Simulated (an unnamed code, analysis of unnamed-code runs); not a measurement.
Computed results, one entry a study.

### Ge3N4 (P6_3/m), nudged elastic band: V_N hop (2.9 Å) (q = +3)

The cell holds 55 atoms: 24 Ge and 31 N. Its edges and angles: a = 8.056 Å, b = 8.056 Å, c = 12.339 Å, α = 90.0°, β = 90.0°, γ = 120.0°. It derives from Ge3N4 (space group P6_3/m). Nearest the centre at fractional (0.332, 0.846, 0.562): N40 at 1.54 Å, Ge34 at 1.76 Å, Ge30 at 2.15 Å, N39 at 2.61 Å, N26 at 2.61 Å, N23 at 2.79 Å, N36 at 2.79 Å, Ge33 at 3.13 Å. The cell carries charge +3.

* method: plane-wave PAW DFT, PBEsol; relaxation of all atoms of a defect supercell at fixed charge in a uniform background (and 3 further levels or steps)
* program: the unnamed code and analysis of the unnamed code runs 0.2.0
* settings of one run: cutoff 420 eV, 1×1×1 k-mesh, smearing width 0.01 eV, hop length ideal 2.90488 Å
* cost: 7 runs, 36 min in all on 4 threads of Arm Neoverse V2, shared host (the runs of this entry)
* notes: The cell carries charge +3 in a uniform background. One k-point samples the zone, so gaps and level spacings can miss the band edges.
* barrier forward: 3.20 eV
* barrier backward: 2.42 eV
* end less start: 0.79 eV
* hop length: 2.92 Å
* band iterations, as the log counts them: 14
* barrier from single points, PBEsol, denser k-mesh: 3.00 eV

The top of the band lies 3.20 eV above the start and 2.42 eV above the end. On the mesh of more k-points the top lies 3.00 eV above the start and 2.14 eV above the end, so the band's own sampling is not converged.

[Hosts, paths, dates, database ids (printed as entryN), source tags and the programs' standing remarks are cut or masked in the printed files.]
